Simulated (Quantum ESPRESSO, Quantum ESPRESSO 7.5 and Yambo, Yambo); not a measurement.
**Mg2Si (Fm-3m): G0W0 on several meshes in Yambo**

Wanted: mesh dependence of G0W0 for Mg2Si (Fm-3m).

Main program and level: Quantum ESPRESSO 7.5 and Yambo 5.3.0; PBE and many-body steps on it, plane waves.

## Step 1: Starting point

The structure is cubic, space group Fm-3m (No. 225). The conventional cell has a = 6.350 Å, b = 6.350 Å, c = 6.350 Å, α = 90.00°, β = 90.00°, γ = 90.00°. Nearest to Mg lie 4 Si at 2.75 Å. Si has 8 Mg at 2.75 Å nearest. Farther neighbours are not listed.

The cell and positions come from the Crystallography Open Database and are kept as given unless a step says otherwise.

## Step 2: Empty states on the mesh, 4×4×4 mesh, 586 bands

This step: Quantum ESPRESSO 7.5; DFT, PBE, plane waves, norm-conserving pseudopotentials.

The sums over transitions need many empty states on a uniform mesh; this step solves for them.

pw.in

```
&control
  calculation = 'nscf'
  prefix = 'x'
  outdir = 'o'
  pseudo_dir = 'pseudo'
/
&system
  ibrav = 0
  nat = 3
  ntyp = 2
  ecutwfc = 76.0
  nbnd = 586
  force_symmorphic = .true.
/
&electrons
  conv_thr = 1e-9
  electron_maxstep = 80
  diago_full_acc = .true.
  diago_thr_init = 5e-6
/
ATOMIC_SPECIES
  Mg 24.305 Mg.upf
  Si 28.085 Si.upf
CELL_PARAMETERS angstrom
  -0.0000000000 3.1750000000 3.1750000000
  3.1750000000 -0.0000000000 3.1750000000
  3.1750000000 3.1750000000 -0.0000000000
ATOMIC_POSITIONS crystal
  Mg 0.2500000000 0.2500000000 0.2500000000
  Mg 0.7500000000 0.7500000000 0.7500000000
  Si 0.0000000000 0.0000000000 0.0000000000
K_POINTS automatic
  4 4 4 0 0 0
```

Run with:

```
$ OMP_NUM_THREADS=1 mpirun -n 4 pw.x -nk 4 -in pw.in > pw.out
```

What it wrote:

```text
Program PWSCF v.7.5 starts

     This program is part of the open-source Quantum ESPRESSO suite
     for quantum simulation of materials; please cite
         "P. Giannozzi et al., J. Phys.:Condens. Matter 21 395502 (2009);
         "P. Giannozzi et al., J. Phys.:Condens. Matter 29 465901 (2017);
         "P. Giannozzi et al., J. Chem. Phys. 152 154105 (2020);
     in publications or presentations arising from this work. More details at

     Atomic positions and unit cell read from directory:
     o/x.save/

     Message from routine setup:
[...]
k =-0.3536-0.3536 0.3536 (  4850 PWs)   bands (ev):

[...]
52.3766  52.6742  53.8839  53.8839  54.1025  55.6677  57.2092  57.2092
     [... 62 further rows ...]
   241.6518 241.6742 241.6742 242.0309 242.0309 242.5906 242.5906 243.1920
   243.6647 244.9112

          k = 0.3536 0.0000 0.0000 (  4833 PWs)   bands (ev):

     [... further k-points ...]

     highest occupied, lowest unoccupied level (ev):     5.8639    6.0666

     XML data file, pseudopotentials, collected wavefunctions

=------------------------------------------------------------------------------=
   JOB DONE.
=------------------------------------------------------------------------------=
```

Elapsed: 1.7 min, on 4 MPI ranks of Arm Neoverse V2, shared host; peak memory 1.3 GiB.

Numbers from this step:

```yaml
gap: 0.2027 eV
k_of_the_valence_top: 0, 0, 0
k_of_the_conduction_bottom: 0, -0.5, -0.5
least_direct_gap: 1.861 eV
k_points_computed: 8
lowest_point_of_the_top_converged_band_above_the_valence_top: 236.3109 eV
```

On this mesh the gap is 0.203 eV.

The density comes from a self-consistent run that is not shown.

## Step 3: Conversion and set-up

This step: Yambo 5.3.0; conversion and set-up on PBE, plane waves, norm-conserving pseudopotentials.

The states are converted to the many-body program's format and the q mesh is built.

Run with:

```
$ (cd o/x.save; p2y > p2y.log; mv SAVE ../..); yambo > setup.log
```

What it wrote:

```text
 Yambo, version 5.3.0

 [02] CORE Variables Setup
 =========================

  [02.01] Unit cells
  ==================

  Cell kind             :  FCC
  Atoms in the cell     :  Mg  Si
  number of Mg atoms    :  2
  number of Si atoms    :  1

  List of atomic masses
  Mass of Mg    :  24.30500
  Mass of Si    :  28.08500

  List of atomic coordinates    : [cc]
  Mg1       :  2.999940  2.999940  2.999940  order 1
  Mg2       :  8.999821  8.999821  8.999821  order 2
  Si1       :  0.000000  0.000000  0.000000  order 3

[...]
==========================================

 IBZ Q-points                                      :   8
 BZ  Q-points                                      :   64

 K/Q-points units:
 rlu = crystal or reduced units; cc = cartesian coordinates; iku = interal k-units

 Q [1]          [rlu]:  0.000000  0.000000  0.000000
 Q [2]          [rlu]: -0.54531E-17 -0.54531E-17  0.25000
 Q [3]          [rlu]:  0.10906E-16  0.10906E-16 -0.50000
[...]
Q [7]          [rlu]: -0.14976E-16 -0.50000     -0.50000
 Q [8]          [rlu]:  0.250000 -0.500000 -0.250000

  [03.01] X indexes
  =================

   [03.01.01] Sigma indexes
   ========================

 [06] Game Over & Game summary
```

## Step 4: 4×4×4

G0W0 replaces the xc potential by the self-energy, built once from these orbitals. Only a window of levels is corrected, while the sums run over the empty bands that the input names.

This step: G0W0 on PBE, plane waves, norm-conserving pseudopotentials.

gw2.in

```
HF_and_locXC
gw0
dyson
ppa
em1d
rim_cut
RandQpts= 1000000
RandGvec= 1 RL
EXXRLvcs= 76 Ry
VXCRLvcs= 304 Ry
Chimod= "HARTREE"
% BndsRnXp
 1 | 246 |
%
NGsBlkXp= 16 Ry
% LongDrXp
 1 | 1 | 1 |
%
% GbndRnge
 1 | 246 |
%
DysSolver= "n"
ExtendOut
PPAPntXp= 27.21138 eV
% QPkrange
 1 | 1 | 11 | 14 |
 7 | 7 | 11 | 14 |
%
```

Run with:

```
$ OMP_NUM_THREADS=1 mpirun -n 4 yambo -F gw2.in -J gw2 -C gw2 > gw2.log
```

What it wrote:

```text
 Yambo, version 5.3.0

 [02] CORE Variables Setup
 =========================

  [... cell, symmetries and grids as in the set-up ...]

  [02.05] Energies & Occupations
  ==============================

  [X] === General ===
  [X] Electronic Temperature                        :  0.000000  0.000000 [eV K]
  [X] Bosonic    Temperature                        :  0.000000  0.000000 [eV K]
  [X] Finite Temperature mode                       : no
  [X] El. density                                   :  0.37493E+24 [cm-3]
  [X] Fermi Level                                   :  5.863858 [eV]

  [X] === Gaps and Widths ===
  [X] Conduction Band Min                           :  0.202745 [eV]
  [X] Valence Band Max                              :  0.000000 [eV]
  [X] Filled Bands                                  :  12
  [X] Empty Bands                                   :    13   586
  [X] Direct Gap                                    :  1.861212 [eV]
  [X] Direct Gap localized at k                     :  1
  [X] Indirect Gap                                  :  0.202745 [eV]
  [X] Indirect Gap between kpts                     :   1   7
  [X] Last valence band width                       :  2.659366 [eV]
  [X] 1st conduction band width                     :  2.470837 [eV]

 [03] Transferred momenta grid and indexing
 ==========================================

 IBZ Q-points                                      :   8
 BZ  Q-points                                      :   64

 K/Q-points units:
 rlu = crystal or reduced units; cc = cartesian coordinates; iku = interal k-units

 Q [1]          [rlu]:  0.000000  0.000000  0.000000
 Q [2]          [rlu]: -0.54531E-17 -0.54531E-17  0.25000
 Q [3]          [rlu]:  0.10906E-16  0.10906E-16 -0.50000
 Q [4]          [rlu]:  0.74882E-17  0.25000      0.25000
 Q [5]          [rlu]:  0.17297E-16  0.25000      0.50000
 Q [6]          [rlu]:  0.10906E-16  0.25000     -0.25000
 Q [7]          [rlu]: -0.14976E-16 -0.50000     -0.50000
 Q [8]          [rlu]:  0.250000 -0.500000 -0.250000

 [04] Coloumb potential Random Integration (RIM)
 ===============================================

  [04.01] RIM initialization
  ==========================

  * Diagonal components only detected *

  8 x (sBL volume)        :  0.071778 [a.u.]
  sBZ random points       :  1000000
  Points outside the sBZ  :   7968281
  RL volume               :  0.574225 [a.u.]
  Integrated volume       :  0.576510 [a.u.]

  [04.02] RIM integrals
  =====================

  Gamma point sphere radius             :  0.075384 [a.u.]
  Points outside the sphere             :   800476
  [Int_sBZ(q=0) 1/q^2]*(Vol_sBZ)^(-1/3) =:  7.776341
                                 should be <:  7.795600

  Summary of Coulomb integrals for non-metallic bands |Q|[au] RIM/Bare

  Q [1] 0.100000E-4 0.997530 * Q [2] 0.226729 1.068569
  Q [4] 0.261805 1.067204 * Q [6] 0.370248 1.029847
  Q [5] 0.434154 1.022730 * Q [3] 0.453459 1.020753
  Q [7] 0.523609 1.017560 * Q [8] 0.585413 1.014308

 [WARNING] [Xp] User bands 1-246 break level degeneracy

 [05] Dipoles
 ============

  [05.01] Setup: observables and procedures
  =========================================

 [06] Dynamic Dielectric Matrix (PPA)
 ====================================

 [WR./gw2//ndb.pp]---------------------------------------------------------------
  Brillouin Zone Q/K grids (IBZ/BZ)                :    8   64    8   64
  RL vectors                                       :   5817 [WF]
  Coulomb cutoff potential                         : none
  Electronic Temperature                           :  0.000000 [K]
  Bosonic    Temperature                           :  0.000000 [K]
  PPA    diel. fun.  energies                      : Perdew, Burke & Ernzerhof(X)+Perdew, Burke & Ernzerhof(C)
  wavefunctions                                    : Perdew, Burke & Ernzerhof(X)+Perdew, Burke & Ernzerhof(C)
  Global Gauge                                     : length
  X matrix size                                    :   531
  X band range                                     :    1  246
  X e/h energy range                               : -1.000000 -1.000000 [eV]
  X Time ordering                                  : R
  X Hxc Kernel                                     : HARTREE
  X Drude frequency                                :  0.000000  0.000000
  X poles                                          :  100.0000 [o/o]
  RL vectors in the sum                            :   5817
  [r,Vnl] included                                 : yes
  Field direction                                  :  0.577350E-5  0.577350E-5  0.577350E-5
  BZ energy Double Grid                            : no
  BZ energy DbGd points                            : 0
  BZ Q point size factor                           : -1.000000
  X Optical Averaged directions                    : none

 [07] Local Exchange-Correlation + Non-Local Fock
 ================================================

 [VXC] Plane waves :   38781
 [EXS] Plane waves :   4957

 QP @ state[ 1 ] K range:  1  1
 QP @ state[ 1 ] b range:  11  14
 QP @ state[ 2 ] K range:   7   7
 QP @ state[ 2 ] b range:  11  14

 [xc] Functional : Perdew, Burke & Ernzerhof(X)+Perdew, Burke & Ernzerhof(C)
 [xc] LIBXC used to calculate xc functional
  PP Number of Atomic Species                      :  2
  NLCC RL compoments                               :   38781
  PP Number of Atomic Species                      :  2
  NLCC RL compoments                               :   38781

 [xc] E_xc :  -17.07147 [Ha]
      E_xc :  -34.14294 [Ry]

  Local XC kind (lXC) : Perdew, Burke & Ernzerhof(X)+Perdew, Burke & Ernzerhof(C)
  Non-Local XC kind (nlXC) : Hartree-Fock

  Corrections @ K [1] :  [eV]
 <11|nlXC|11> = -11.28473 -0.58703E-18 <11|lXC|11> = -10.07632 -0.21194E-20
 <12|nlXC|12> = -11.28474  0.56716E-17 <12|lXC|12> = -10.07632 -0.28327E-20
 <13|nlXC|13> = -5.185834  0.45188E-18 <13|lXC|13> = -9.238954  0.12082E-20
 <14|nlXC|14> = -5.463034 -0.27042E-17 <14|lXC|14> = -9.525676 -0.39270E-22

  Corrections @ K [7] :  [eV]
 <11|nlXC|11> = -11.85464 -0.12707E-17 <11|lXC|11> = -9.783830 -0.37440E-20
 <12|nlXC|12> = -11.85472 -0.90501E-17 <12|lXC|12> = -9.783830 -0.91459E-16
 <13|nlXC|13> = -4.453223 -0.31653E-17 <13|lXC|13> = -7.735276 -0.36878E-16
 <14|nlXC|14> = -5.995907  0.51281E-17 <14|lXC|14> = -9.451224  0.41304E-16

 [08] Dyson equation: Newton solver
 ==================================

  [08.01] G0W0 (W PPA)
  ====================

  [  GW  ] Bands range     :    1  246
  [GW/PPA] G damping       :  0.100000 [eV]

  QP @ state[ 1 ] K range:  1  1
  QP @ state[ 1 ] b range:  11  14
  QP @ state[ 2 ] K range:   7   7
  QP @ state[ 2 ] b range:  11  14

   Sc/G bands                                       :    1  246
   Sc/G damping                                     :  0.100000 ev
   Sc bands terminator                              : no
   Sx RL components                                 :   4957

   QP @ state[ 1 ] K range                          :  1  1
   QP @ state[ 1 ] b range                          :  11  14
   QP @ state[ 2 ] K range                          :   7   7
   QP @ state[ 2 ] b range                          :  11  14
   GF energies kind                                 : Perdew, Burke & Ernzerhof(X)+Perdew, Burke & Ernzerhof(C)
   GF WF`s kind                                     : Perdew, Burke & Ernzerhof(X)+Perdew, Burke & Ernzerhof(C)
   Xs energies kind                                 : Perdew, Burke & Ernzerhof(X)+Perdew, Burke & Ernzerhof(C)
   Xs WF`s kind                                     : Perdew, Burke & Ernzerhof(X)+Perdew, Burke & Ernzerhof(C)

 [11] Game Over & Game summary
```

Numbers from this step:

```yaml
g0w0_gap_on_the_points_computed: 0.6682 eV
starting_gap_on_the_mesh: 0.2027 eV
k_of_the_valence_top: 0, 0, 0
k_of_the_conduction_bottom: 0, -0.5, -0.5
least_direct_g0w0_gap_on_the_computed_points: 2.363 eV
z_at_the_valence_top: 0.7609
z_at_the_conduction_bottom: 0.7825
```

The gap on the mesh goes from 0.20 eV to 0.67 eV, a correction of +0.47 eV.

## Step 5: Empty states on the mesh, 2×2×2 mesh, 246 bands

This step: Quantum ESPRESSO 7.5; DFT, PBE, plane waves, norm-conserving pseudopotentials.

Edit pw.in of step 2 so:

```diff
@@ -11,3 +11,3 @@
   ecutwfc = 76.0
-  nbnd = 586
+  nbnd = 246
   force_symmorphic = .true.
@@ -32,2 +32,2 @@
 K_POINTS automatic
-  4 4 4 0 0 0
+  2 2 2 0 0 0
```

Run with:

```
$ OMP_NUM_THREADS=1 mpirun -n 4 pw.x -nk 4 -in pw.in > pw.out
```

What it wrote:

```text
[banner, memory and clock lines left out]
Program PWSCF v.7.5 starts

     Atomic positions and unit cell read from directory:
     o/x.save/

     Message from routine setup:
     using ibrav=0 with symmetry is DISCOURAGED, use correct ibrav instead

     Message from routine divide_et_impera:
     suboptimal parallelization: some nodes have no k-points

     G-vector sticks info

     bravais-lattice index     =            0
     lattice parameter (alat)  =       8.4851  a.u.
     unit-cell volume          =     431.9742 (a.u.)^3
     number of atoms/cell      =            3
[...]
k =-0.3536-0.3536 0.3536 (  4850 PWs)   bands (ev):

[...]
[... 19 further rows ...]
[...]
131.6816 131.6816 132.1430 132.1430 133.2044 133.4114

          k =-0.7071 0.0000 0.0000 (  4824 PWs)   bands (ev):

[...]
53.4786  55.8425  56.0510  56.0510  56.1361  56.5146  56.5146  56.6047
     [... 19 further rows ...]
   128.9572 130.3828 131.3164 131.3164 132.5082 133.7433 133.7433 133.8848
   133.8848 134.0503 134.0647 135.1016 135.3318 135.3318

     highest occupied, lowest unoccupied level (ev):     5.8639    6.0666

     XML data file, pseudopotentials, collected wavefunctions
```

Wall time 11 s (4 MPI ranks); peak memory 0.51 GiB; 44 s of CPU time.

Numbers from this step:

```yaml
gap: 0.2027 eV
k_of_the_valence_top: 0, 0, 0
k_of_the_conduction_bottom: 0, -0.5, -0.5
least_direct_gap: 1.861 eV
k_points_computed: 3
lowest_point_of_the_top_converged_band_above_the_valence_top: 125.2085 eV
```

On this mesh the gap is 0.203 eV.

(Continued in part 2 of 2.)

[Paths, hosts, dates, memory and timing lines, banners, echoed tables and standing remarks are left out of the program output.]

[Logs are printed without paths, hosts, clocks, repeated set-up lines and the standing remarks that a program may print on its own settings, such as how far it seeks lower states.]

[Runs of the session that timed out or met a known fault of the program may be left out.]

[Hosts, paths, dates, database ids (printed as entryN), source tags and the programs' standing remarks are cut or masked in the printed files.]
